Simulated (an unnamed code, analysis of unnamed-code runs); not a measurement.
## Charge state +1 of Al_i (7-fold void) in Al2ZnS4 (Fd-3m)

Wanted: the geometry of Al_i (7-fold void) at charge +1 in Al2ZnS4 (Fd-3m), and the states that it brings. We take a cell of 56 host atoms with 1 Al put in.

Method: plane-wave PAW DFT, PBEsol; relaxation and single points of a defect supercell at fixed charge in a uniform background, in the unnamed code.

## (1) Set-up

The cell holds 57 atoms: 17 Al, 8 Zn and 32 S. Cell: a = 9.974 Å, b = 9.974 Å, c = 9.974 Å, α = 90.0°, β = 90.0°, γ = 90.0°. It derives from Al2ZnS4 (space group Fd-3m). Nearest the centre at fractional (0.491, 0.250, 0.250): Al57 at 0.00 Å, S25 at 2.17 Å, S33 at 2.17 Å, S47 at 2.17 Å, S43 at 2.17 Å, Al15 at 2.21 Å, Al11 at 2.21 Å, Zn17 at 2.40 Å. The cell carries charge +1.

Screening for the image-charge correction: ε∞ = 6.54, ε0 = 11.03, from a response run on this crystal (DFPT, PBEsol) at that run's own cell.

The cell's shortest repeat is 10.0 Å.

The total moment is held at 2 μB.

## (2) Geometry, PBEsol

Random displacements of about 0.05 Å break the site symmetry at the start, so that the relaxation can reach a distorted minimum if there is one. Forces are taken at the zone centre alone. The cell holds 1 electron fewer than the neutral one, with a uniform background that keeps it neutral on the whole. The moment is locked at 2 μB to get this spin state; other moments, where tried, are runs of their own.

Contents of qp1_M2.relax_smeared/input.yaml:

```yaml
crystal:
  lattice:
    - [9.97351626, 0.0, 0.0]
    - [0.0, 9.97351626, 0.0]
    - [0.0, 0.0, 9.97351626]
  atoms:
    - { symbol: Al, position: [0.375, 0.375, 0.625] }
    - { symbol: Al, position: [0.375, 0.875, 0.125] }
    - { symbol: Al, position: [0.875, 0.375, 0.125] }
    - { symbol: Al, position: [0.875, 0.875, 0.625] }
    - { symbol: Al, position: [0.375, 0.125, 0.875] }
    - { symbol: Al, position: [0.375, 0.625, 0.375] }
    - { symbol: Al, position: [0.875, 0.125, 0.375] }
    - { symbol: Al, position: [0.875, 0.625, 0.875] }
    - { symbol: Al, position: [0.125, 0.125, 0.625] }
    - { symbol: Al, position: [0.125, 0.625, 0.125] }
    - { symbol: Al, position: [0.625, 0.125, 0.125] }
    - { symbol: Al, position: [0.625, 0.625, 0.625] }
    - { symbol: Al, position: [0.125, 0.375, 0.875] }
    - { symbol: Al, position: [0.125, 0.875, 0.375] }
    - { symbol: Al, position: [0.625, 0.375, 0.375] }
    - { symbol: Al, position: [0.625, 0.875, 0.875] }
    - { symbol: Zn, position: [0.25, 0.25, 0.25] }
    - { symbol: Zn, position: [0.25, 0.75, 0.75] }
    - { symbol: Zn, position: [0.75, 0.25, 0.75] }
    - { symbol: Zn, position: [0.75, 0.75, 0.25] }
    - { symbol: Zn, position: [0.0, 0.0, 0.0] }
    - { symbol: Zn, position: [0.0, 0.5, 0.5] }
    - { symbol: Zn, position: [0.5, 0.0, 0.5] }
    - { symbol: Zn, position: [0.5, 0.5, 0.0] }
    - { symbol: S, position: [0.38407402, 0.11592598, 0.11592598] }
    - { symbol: S, position: [0.38407402, 0.61592598, 0.61592598] }
    - { symbol: S, position: [0.88407402, 0.11592598, 0.61592598] }
    - { symbol: S, position: [0.88407402, 0.61592598, 0.11592598] }
    - { symbol: S, position: [0.36592598, 0.36592598, 0.86592598] }
    - { symbol: S, position: [0.36592598, 0.86592598, 0.36592598] }
    - { symbol: S, position: [0.86592598, 0.36592598, 0.36592598] }
    - { symbol: S, position: [0.86592598, 0.86592598, 0.86592598] }
    - { symbol: S, position: [0.38407402, 0.38407402, 0.38407402] }
    - { symbol: S, position: [0.38407402, 0.88407402, 0.88407402] }
    - { symbol: S, position: [0.88407402, 0.38407402, 0.88407402] }
    - { symbol: S, position: [0.88407402, 0.88407402, 0.38407402] }
    - { symbol: S, position: [0.36592598, 0.13407402, 0.63407402] }
    - { symbol: S, position: [0.36592598, 0.63407402, 0.13407402] }
    - { symbol: S, position: [0.86592598, 0.13407402, 0.13407402] }
    - { symbol: S, position: [0.86592598, 0.63407402, 0.63407402] }
    - { symbol: S, position: [0.13407402, 0.36592598, 0.63407402] }
    - { symbol: S, position: [0.13407402, 0.86592598, 0.13407402] }
    - { symbol: S, position: [0.63407402, 0.36592598, 0.13407402] }
    - { symbol: S, position: [0.63407402, 0.86592598, 0.63407402] }
    - { symbol: S, position: [0.13407402, 0.13407402, 0.86592598] }
    - { symbol: S, position: [0.13407402, 0.63407402, 0.36592598] }
    - { symbol: S, position: [0.63407402, 0.13407402, 0.36592598] }
    - { symbol: S, position: [0.63407402, 0.63407402, 0.86592598] }
    - { symbol: S, position: [0.11592598, 0.38407402, 0.11592598] }
    - { symbol: S, position: [0.11592598, 0.88407402, 0.61592598] }
    - { symbol: S, position: [0.61592598, 0.38407402, 0.61592598] }
    - { symbol: S, position: [0.61592598, 0.88407402, 0.11592598] }
    - { symbol: S, position: [0.11592598, 0.11592598, 0.38407402] }
    - { symbol: S, position: [0.11592598, 0.61592598, 0.88407402] }
    - { symbol: S, position: [0.61592598, 0.11592598, 0.88407402] }
    - { symbol: S, position: [0.61592598, 0.61592598, 0.38407402] }
  supercell: [1, 1, 1]
  defects: [{ interstitial: { symbol: Al, position: [0.490625, 0.25, 0.25] } }]
total_charge: 1
basis:
  ecutwfc: 420
  xc_grid: 2
hamiltonian:
  xc: pbesol
  pseudopotentials: { kind: paw, paw: { folder: soft_1 }, xc_functional: pbe }
kpoints:
  mp_grid: { grid: [1, 1, 1] }
magnetization:
  spin_polarized: true
  initial_magnetization: 2
  spin_locking: { lock_magnetization: hard }
scf:
  occupations: { method: fermi_dirac, width: 0.01 }
  max_iter: 80
output:
  forces: true
  charged_corrections: { epsilon: 6.54, static_epsilon: 11.03 }
relax:
  f_tol: 0.01
  max_steps: 80
  random_displacement: { amplitude: 0.05, seed: 8545 }
checkpoint:
  write: "../qp1_M2.relax_smeared.run"
  compress: false
  write_wavefunctions: true
  write_every: 100000
```

On the command line:

```bash
dft run input.yaml --threads 4 --pin off --max-ram 7536MiB --backend cpu --events-out ev --progress --plain --runs-dir out
```

Numbers of over 12 decimals in the logs are rounded to 6 here.

What it wrote:

```text
[... repeated set-up lines and file paths are left out, and long positions are rounded to six places ...]
Engine: dft, aarch64-unknown-linux-gnu
Pseudopotentials: kind: paw
Pseudopotential: Al, paw, valence charge 3, recommended cutoff 420 eV (normal), soft_1/Al.paw
Pseudopotential: Zn, paw, valence charge 12, recommended cutoff 420 eV (normal), soft_1/Zn.paw
Pseudopotential: S, paw, valence charge 6, recommended cutoff 420 eV (normal), soft_1/S.paw
Functional definition: PBEsol
  exchange = pbesol_x
  correlation = pbesol_c
Crystal: 57 atoms, lattice volume = 992.076 Å³
Basis set: ecut = 420 eV, 19381 PW (Γ), exchange–correlation on 144×144×144 points (8 copies of the dense FFT grid, shifted against one another)
Bands: 227, of which v1, the nominal top of the filled ones, is band 169 counted from 1 (168 counted from 0)
Symmetry: 1 space group operations
k-points: 1
Non-local potential: Al, projectors of the file, l = 0: 2, l = 1: 2, l = 2: 1
Non-local potential: Zn, projectors of the file, l = 0: 2, l = 1: 2, l = 2: 3, l = 3: 1
Non-local potential: S, projectors of the file, l = 0: 2, l = 1: 2, l = 2: 1
PAW form: soft (Blöchl's): semilocal exchange-correlation on the pseudo side does not see the compensation charge
PAW frozen core: Al, regenerated for the run's functional, and the local potential with it (the file was generated under x = pbe(κ = 0.804, μ = 0.219515), c = pbe(β = 0.066725))
PAW frozen core: Zn, regenerated for the run's functional, and the local potential with it (the file was generated under x = pbe(κ = 0.804, μ = 0.219515), c = pbe(β = 0.066725))
PAW frozen core: S, regenerated for the run's functional, and the local potential with it (the file was generated under x = pbe(κ = 0.804, μ = 0.219515), c = pbe(β = 0.066725))
PAW one-centre angular grid: Al, 110 points (default); XC on 64 Gauss nodes
PAW one-centre angular grid: Zn, 590 points (default); XC on 64 Gauss nodes
PAW one-centre angular grid: S, 110 points (default); XC on 64 Gauss nodes
Initial density: superposition of atomic densities (chi_scale 0.1, normalization cell, long waves kept (reshape's long-wave potential 0.13 eV rms))
Starting moments: Σ|m| = 2 μB on 57 of 57 sites
Initial wavefunctions: pseudopotential atomic-orbital guess
Functional: x = pbesol(κ = 0.804, μ = 0.123457), c = pbesol(β = 0.046)
SCF iter   1: F=—  HF=-63547.425674 eV  |F-HF|=—  |Δ(HF+E_count)|=         —  Δρ=2.91e-2 (↑2.69e-2 ↓2.91e-2)  dr2=2.35e1  dr2_m=5.74e-2  M=2.000 μB ∫|m|=2.002 μB  β_m=0.30  ethr=3.10e-3  ⟨swp⟩=11.0  Hψ=2878  notcnv=0  defer=32
preconditioner: auto → Resta (q_TF=auto, 2.280 Å⁻¹)  ε∞=4.7  [insulator: Δε(μ)=0.165 eV  Ē_g=11.206 eV  σ=0.010 eV  W_gap=1.00  n_scr=202 (ndim 8)  ℏωp=21.7 eV  f_vac=0.000  D(μ)=0.05/eV (n_scr^D=0)  ε∞_Penn≈4.7]
spin=Collinear: Resta preconditioning applied to the charge; magnetization (m = ρ↑ − ρ↓) channel mixes plain (no charge-response kernel on spin).
SCF iter   2: F=—  HF=-63542.600979 eV  |F-HF|=—  |Δ(HF+E_count)|=    4.82e0  Δρ=1.64e-2 (↑1.52e-2 ↓1.64e-2)  dr2=8.82e0  dr2_m=2.79e-2  M=2.000 μB ∫|m|=2.007 μB  β_m=0.48  ethr=3.10e-3  ⟨swp⟩=2.5  Hψ=810  notcnv=0  defer=106
SCF iter   3: F=—  HF=-63539.984610 eV  |F-HF|=—  |Δ(HF+E_count)|=    2.62e0  Δρ=5.82e-3 (↑5.46e-3 ↓5.82e-3)  dr2=1.05e0  dr2_m=2.33e-3  M=2.000 μB ∫|m|=2.051 μB  β_m=0.53  ethr=2.61e-3  ⟨swp⟩=3.0  Hψ=676  notcnv=0  defer=106
SCF iter   4: F=—  HF=-63539.832470 eV  |F-HF|=—  |Δ(HF+E_count)|=   1.52e-1  Δρ=2.55e-3 (↑2.55e-3 ↓2.44e-3)  dr2=1.43e-1  dr2_m=3.00e-4  M=2.000 μB ∫|m|=2.093 μB  β_m=0.76  ethr=3.11e-4  ⟨swp⟩=2.5  Hψ=718  notcnv=0  defer=107
SCF iter   5: F=—  HF=-63539.852374 eV  |F-HF|=—  |Δ(HF+E_count)|=   1.99e-2  Δρ=4.26e-4 (↑4.26e-4 ↓4.01e-4)  dr2=6.19e-3  dr2_m=4.06e-5  M=2.000 μB ∫|m|=2.114 μB  β_m=0.75  ethr=4.24e-5  ⟨swp⟩=3.0  Hψ=722  notcnv=0  defer=107
SCF iter   6: F=—  HF=-63539.853742 eV  |F-HF|=—  |Δ(HF+E_count)|=   1.37e-3  Δρ=3.12e-4 (↑3.12e-4 ↓2.94e-4)  dr2=2.15e-3  dr2_m=5.01e-6  M=2.000 μB ∫|m|=2.118 μB  β_m=0.67  ethr=1.83e-6  ⟨swp⟩=2.0  Hψ=660  notcnv=0  defer=107
SCF iter   7: F=—  HF=-63539.854121 eV  |F-HF|=—  |Δ(HF+E_count)|=   3.79e-4  Δρ=1.43e-4 (↑1.43e-4 ↓1.34e-4)  dr2=5.91e-4  dr2_m=2.18e-6  M=2.000 μB ∫|m|=2.118 μB  β_m=0.77  ethr=6.35e-7  ⟨swp⟩=2.0  Hψ=624  notcnv=0  defer=107
SCF iter   8: F=—  HF=-63539.854416 eV  |F-HF|=—  |Δ(HF+E_count)|=   2.94e-4  Δρ=3.06e-5 (↑3.06e-5 ↓2.87e-5)  dr2=7.10e-5  dr2_m=2.37e-7  M=2.000 μB ∫|m|=2.118 μB  β_m=0.80  ethr=1.75e-7  ⟨swp⟩=2.0  Hψ=599  notcnv=0  defer=107
SCF iter   9: F=—  HF=-63539.854450 eV  |F-HF|=—  |Δ(HF+E_count)|=   3.48e-5  Δρ=1.77e-5 (↑1.77e-5 ↓1.46e-5)  dr2=7.97e-6  dr2_m=4.31e-8  M=2.000 μB ∫|m|=2.118 μB  β_m=0.90  ethr=2.10e-8  ⟨swp⟩=2.0  Hψ=621  notcnv=0  defer=107
SCF iter  10: F=—  HF=-63539.854456 eV  |F-HF|=—  |Δ(HF+E_count)|=   5.35e-6  Δρ=1.05e-5 (↑1.05e-5 ↓1.04e-5)  dr2=2.54e-6  dr2_m=4.83e-9  M=2.000 μB ∫|m|=2.118 μB  β_m=0.75  ethr=7.40e-10  ⟨swp⟩=4.0  Hψ=1438  notcnv=0
SCF iter  11: F=-63539.854455 eV  HF=-63539.854455 eV  |F-HF|=2.57e-7  |Δ(HF+E_count)|=   7.51e-7  Δρ=3.30e-6 (↑3.30e-6 ↓3.26e-6)  dr2=2.59e-7  dr2_m=5.73e-10  M=2.000 μB ∫|m|=2.118 μB  ethr=7.40e-10  ⟨swp⟩=4.0  Hψ=1212  notcnv=0
SCF 1 converged in 11 iterations: F = -63539.854455 eV  dr2 = 2.59e-7
  greatest PAW one-centre occupation: 0.985 electrons in one spin orbital (limit 2), on the Zn atom at site 16 (counted from 0), in its partial waves of l = 2
relax step   1: F+E_penalty+E_count = -63539.85445478 eV  Δ(F+E_penalty+E_count) = +0.000e0 eV  max|allowed force component| = 4.469e0 eV/Å  Δτ_max = 0.0000 Å  (11 SCF iters, dr2 threshold 2.50e-6 eV, accepted)
[... the SCF cycles and remarks between the steps are left out from here to the last step ...]
relax step   2: F+E_penalty+E_count = -63542.65652555 eV  Δ(F+E_penalty+E_count) = -2.802e0 eV  max|allowed force component| = 2.070e0 eV/Å  Δτ_max = 0.1978 Å  (7 SCF iters, dr2 threshold 1.00e-4 eV, accepted)
relax step   3: F+E_penalty+E_count = -63543.52153571 eV  Δ(F+E_penalty+E_count) = -8.650e-1 eV  max|allowed force component| = 1.092e0 eV/Å  Δτ_max = 0.2000 Å  (6 SCF iters, dr2 threshold 1.00e-4 eV, accepted)
relax step   4: F+E_penalty+E_count = -63543.82636448 eV  Δ(F+E_penalty+E_count) = -3.048e-1 eV  max|allowed force component| = 3.899e-1 eV/Å  Δτ_max = 0.2000 Å  (6 SCF iters, dr2 threshold 1.00e-4 eV, accepted)
relax step   5: F+E_penalty+E_count = -63543.86780532 eV  Δ(F+E_penalty+E_count) = -4.144e-2 eV  max|allowed force component| = 2.726e-1 eV/Å  Δτ_max = 0.1403 Å  (7 SCF iters, dr2 threshold 1.94e-5 eV, accepted)
[...]
relax step  10: F+E_penalty+E_count = -63543.92235113 eV  Δ(F+E_penalty+E_count) = -3.394e-4 eV  max|allowed force component| = 4.732e-2 eV/Å  Δτ_max = 0.0227 Å  (7 SCF iters, accepted)
relax step  11: F+E_penalty+E_count = -63543.90580937 eV  Δ(F+E_penalty+E_count) = +1.654e-2 eV  max|allowed force component| = 3.690e-1 eV/Å  Δτ_max = 0.1391 Å  (7 SCF iters, dr2 threshold 2.24e-6 eV, rejected (line search))
relax step  12: F+E_penalty+E_count = -63543.92653179 eV  Δ(F+E_penalty+E_count) = -4.181e-3 eV  max|allowed force component| = 6.581e-2 eV/Å  Δτ_max = 0.0695 Å  (8 SCF iters, accepted)
relax step  13: F+E_penalty+E_count = -63543.92741703 eV  Δ(F+E_penalty+E_count) = -8.852e-4 eV  max|allowed force component| = 8.349e-2 eV/Å  Δτ_max = 0.0098 Å  (5 SCF iters, dr2 threshold 4.33e-6 eV, accepted)
relax step  14: F+E_penalty+E_count = -63543.93164183 eV  Δ(F+E_penalty+E_count) = -4.225e-3 eV  max|allowed force component| = 2.406e-2 eV/Å  Δτ_max = 0.0528 Å  (7 SCF iters, dr2 threshold 6.97e-6 eV, accepted)
relax step  15: F+E_penalty+E_count = -63543.93180952 eV  Δ(F+E_penalty+E_count) = -1.677e-4 eV  max|allowed force component| = 1.742e-2 eV/Å  Δτ_max = 0.0182 Å  (7 SCF iters, accepted)
SCF iter   1: F=—  HF=-63543.931347 eV  |F-HF|=—  |Δ(HF+E_count)|=         —  Δρ=9.08e-5 (↑7.78e-5 ↓9.08e-5)  dr2=1.71e-4  dr2_m=1.32e-6  M=2.000 μB ∫|m|=2.110 μB  β_m=0.30  ethr=5.08e-7  ⟨swp⟩=6.5  Hψ=1415  notcnv=0  defer=106
SCF iter   2: F=—  HF=-63543.931320 eV  |F-HF|=—  |Δ(HF+E_count)|=   2.68e-5  Δρ=6.50e-5 (↑5.56e-5 ↓6.50e-5)  dr2=8.19e-5  dr2_m=6.43e-7  M=2.000 μB ∫|m|=2.110 μB  β_m=0.64  ethr=5.06e-8  ⟨swp⟩=2.0  Hψ=707  notcnv=0  defer=106
SCF iter   3: F=—  HF=-63543.931897 eV  |F-HF|=—  |Δ(HF+E_count)|=   5.77e-4  Δρ=7.36e-6 (↑7.09e-6 ↓7.36e-6)  dr2=2.11e-6  dr2_m=8.10e-9  M=2.000 μB ∫|m|=2.110 μB  β_m=0.69  ethr=2.42e-8  ⟨swp⟩=2.0  Hψ=671  notcnv=0  defer=106
SCF iter   4: F=—  HF=-63543.931897 eV  |F-HF|=—  |Δ(HF+E_count)|=   1.93e-7  Δρ=5.21e-6 (↑5.10e-6 ↓5.21e-6)  dr2=6.13e-7  dr2_m=1.99e-9  M=2.000 μB ∫|m|=2.110 μB  β_m=0.64  ethr=6.24e-10  ⟨swp⟩=3.0  Hψ=686  notcnv=0  defer=106
iter 5 did not close the SCF: its close was put off for a magnetic moment that had not settled (scf_convergence_deferred on its scf_iter line)
SCF iter   5: F=-63543.931897 eV  HF=-63543.931897 eV  |F-HF|=5.22e-8  |Δ(HF+E_count)|=   1.85e-7  Δρ=1.66e-6 (↑1.57e-6 ↓1.66e-6)  dr2=8.02e-8  dr2_m=4.25e-10  M=2.000 μB ∫|m|=2.110 μB  β_m=0.71  ethr=2.96e-11  ⟨swp⟩=3.0  Hψ=1644  notcnv=0
SCF iter   6: F=-63543.931897 eV  HF=-63543.931897 eV  |F-HF|=7.59e-9  |Δ(HF+E_count)|=   1.08e-8  Δρ=6.28e-7 (↑5.68e-7 ↓6.28e-7)  dr2=1.24e-8  dr2_m=8.05e-11  M=2.000 μB ∫|m|=2.110 μB  ethr=2.37e-11  ⟨swp⟩=2.0  Hψ=1239  notcnv=0
SCF 16 converged in 6 iterations: F = -63543.931897 eV  dr2 = 1.24e-8
relax step  16: F+E_penalty+E_count = -63543.93189663 eV  Δ(F+E_penalty+E_count) = -8.711e-5 eV  max|allowed force component| = 5.534e-3 eV/Å  Δτ_max = 0.0060 Å  (6 SCF iters, accepted)
NSCF: frozen V_eff on 1 k-points
the band table was solved once a step of the walk had ended and its energy, with any forces and stress, was formed, with the checks that follow a solve (2258 applications of the Hamiltonian). They found nothing against the state; [...]
SCF converged after 6 iterations
Stability checked in part: among states of this total moment the steps that led to this state did not find it unstable. No probe was made; neither looks for a lower state of another moment (fixed_total_moment; see scf.lower_state_search)
Magnetization: 2.0000 μB (170.0000 up, 168.0000 down)
Absolute magnetization: 2.1115 μB (∫|ρ↑−ρ↓|, with the PAW one-centre terms)
Spin contamination: 0.0031 ħ² per cell (⟨S²⟩ above its minimum at these occupations)
Per-site moments (μB) at R_I (Å): [(0.00861265, 0.979198), (0.00937384, 0.980921), (0.00978177, 0.967080), [... 54 left out ...]
Free energy (F): -63543.931897 eV
Harris-Foulkes:  -63543.931897 eV  (|F-HF|=7.59e-9)
Internal energy: -63543.931890 eV  (E = F + TS)
E sigma→0 (E₀):  -63543.931893 eV
Entropy (-TS):   -0.000007 eV (-0.000 meV/atom)
Fermi energy:    8.381828 (↑ 8.476084, ↓ 7.397317) eV
--- Per-component energies (eV) ---
  E_band       = 363.979230
  E_kinetic    = 5029.926598
  E_local      = -22205.989978  (includes V_loc(G=0)·N_el)
  E_nonlocal   = 7828.637588
  E_hartree    = 8513.525251
  E_xc         = -4106.155728
  E_vxc        = -3595.462778  (∫ρ·V_xc dr)
  E_paw        = -41592.750282  (= ΣΔE_a)
  E_vpaw       = -3720.178075  (= ΣTr[D̂ρ^β])
  E_aug_tail   = -0.001958  (compensation charges beyond the density's cutoff)
  E_ewald      = -17019.809971
  E_core_change = 8.686591  (= ΣΔE_core)
  E_smearing   = -0.000007  (= −TS)
  E_closure    = 0.000000  (closes the sum)
  E_deformation_potential = 13.631682  (in the stress; not in F)
  Σ components = -63543.931897   (vs F -63543.931897, Δ=0.00e0)
--- Forces (eV/Å), atoms counted from 1 ---
  atom   1  Al    -0.00074232    -0.00018648    -0.00053872
  atom   2  Al     0.00037721     0.00021193     0.00076714
  [... 8 atoms left out ...]
  atom  11  Al    -0.00039283     0.00008157    -0.00018051
  [... 3 atoms left out ...]
  atom  15  Al     0.00081290     0.00029854     0.00000572
  [... 1 atom left out ...]
  atom  17  Zn     0.00285858    -0.00039257    -0.00006510
  [... 5 atoms left out ...]
  atom  23  Zn     0.00067757    -0.00033160     0.00090360
  atom  24  Zn     0.00103497     0.00077180    -0.00000093
  atom  25  S      0.00132573    -0.00129705    -0.00108946
  [... 7 atoms left out ...]
  atom  33  S      0.00013760     0.00183740     0.00196968
  [... 9 atoms left out ...]
  atom  43  S      0.00362005     0.00273060    -0.00051187
  [... 3 atoms left out ...]
  atom  47  S      0.00322245    -0.00062741     0.00337050
  [... 9 atoms left out ...]
  atom  57  Al    -0.00553404     0.00142237     0.00110749
  max |Σ_I F_I| component: 3.98e-6 eV/Å
--- Charged-cell corrections in eV (Makov–Payne, q = +1.000 e, ε = 11.030) ---
  F (periodic)     = -63543.931897  (uncorrected; the corrections below are reported, never added to it)
  E_corr1          = +0.185696  (monopole, q²α_M/2εL)
  F Makov-Payne    = -63543.746200  (F + E_corr1; no measured alignment; for a localised charge, not one spread in a band: unchecked)
  no potential alignment in this run, which stands beside a crystal: run the host's input off dft write-host-input, and read the two finished runs by dft place-levels (neither reads a slab, a wire or a sheet, whose cell leaves a vacuum)
--- Band table (eV) ---
  k-point 0 ↑: bands = ["-7.6010", "-6.8580", "-6.8039", "-6.7570", [... 219 left out ...] "13.6370", "13.6910", "13.7050", "13.7339"]
  k-point 0 ↓: bands = ["-7.5702", "-6.8138", "-6.7850", "-6.7410", [... 219 left out ...] "13.6903", "13.7428", "13.7496", "13.8008"]
--- Relaxed structure (16 steps of the walk, 15 accepted, 0 SCFs on fresh bases) ---
  F+E_penalty+E_count = -63543.93189663 eV   max|allowed force component| = 5.534e-3 eV/Å
  atoms:
    - { symbol: Al, position: [0.371208, 0.373503, 0.628307] }
    - { symbol: Al, position: [0.374622, 0.871525, 0.127772] }
    [... 8 atoms left out ...]
    - { symbol: Al, position: [0.656193, 0.104729, 0.105277] }
    [... 3 atoms left out ...]
    - { symbol: Al, position: [0.668412, 0.403566, 0.404111] }
    [... 1 atom left out ...]
    - { symbol: Zn, position: [0.209782, 0.240575, 0.241103] }
    [... 5 atoms left out ...]
    - { symbol: Zn, position: [0.497221, -0.006651, 0.506964] }
    - { symbol: Zn, position: [0.497204, 0.506437, -0.006123] }
    - { symbol: S, position: [0.377132, 0.122777, 0.123308] }
    [... 7 atoms left out ...]
    - { symbol: S, position: [0.350526, 0.381457, 0.381990] }
    [... 9 atoms left out ...]
    - { symbol: S, position: [0.634154, 0.364638, 0.117212] }
    [... 3 atoms left out ...]
    - { symbol: S, position: [0.634165, 0.116671, 0.365155] }
    [... 9 atoms left out ...]
    - { symbol: Al, position: [0.496933, 0.262386, 0.262922] }
```

Wall time 2.3 min (4 threads of Arm Neoverse V2, shared host); peak memory 1.6 GiB; 8.9 min of CPU time.

(Continued in part 2 of 2.)

[Logs are printed without paths, hosts, clocks, repeated set-up lines and the standing remarks that a program may print on its own settings, such as how far it seeks lower states.]

[Hosts, paths, dates, database ids (printed as entryN), source tags and the programs' standing remarks are cut or masked in the printed files.]

[A defect's name tells the site on which it was built; relaxed atoms can leave that site.]

[For some hosts the program warned that the k-mesh of the response run may be too coarse for force constants and the static dielectric constant; such warnings are not shown here.]
